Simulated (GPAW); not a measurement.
Planning a run of GPAW 26.7.0 on AlAs (F-43m). The input:

```python
import json
import numpy as np
from gpaw.mpi import world
from gpaw.response.g0w0 import G0W0

gw = G0W0('full.gpw',
    filename='gw',
    kpts=[0, 5],
    bands=(2, 6),
    ecut=125,
    nbands=143,
    integrate_gamma='WS',
    frequencies={'type': 'nonlinear', 'domega0': 0.1, 'omega2': 15.0},
    eta=0.1,
    nblocksmax=True)
gw.calculate()
res = {mode: {k: v for k, v in r.items() if k != 'sigma_eskwn'}
       for mode, r in gw.all_results.items()}

if world.rank == 0:
    with open('result.json', 'w') as f:
        json.dump(res, f, default=lambda x: x.tolist())
```

```sh
mpirun -n 4 gpaw python run.py
```

The stored states that it reads are on a 4×4×4 mesh. Symmetry: F-43m, No. 216, cubic system. Conventional cell: a = 5.661 Å, b = 5.661 Å, c = 5.661 Å, α = 90.00°, β = 90.00°, γ = 90.00°. Nearest to Al lie 4 As at 2.45 Å. Nearest to As lie 4 Al at 2.45 Å. Farther neighbours are not listed.

Question: How long will it take on 4 MPI ranks of Arm Neoverse V2, shared host, and how much memory?

It took 44 s; on shared hardware allow 22 s to 88 s. Peak host memory was 1.4 GiB.

The screening grows as filled bands × empty bands × pairs of k points, times the square of the screening basis for the matrix.

[Paths, hosts, dates, memory and timing lines, banners, echoed tables and standing remarks are left out of the program output.]

[Logs are printed without paths, hosts, clocks, repeated set-up lines and the standing remarks that a program may print on its own settings, such as how far it seeks lower states.]

[Runs of the session that timed out or met a known fault of the program may be left out.]

[Hosts, paths, dates, database ids (printed as entryN), source tags and the programs' standing remarks are cut or masked in the printed files.]
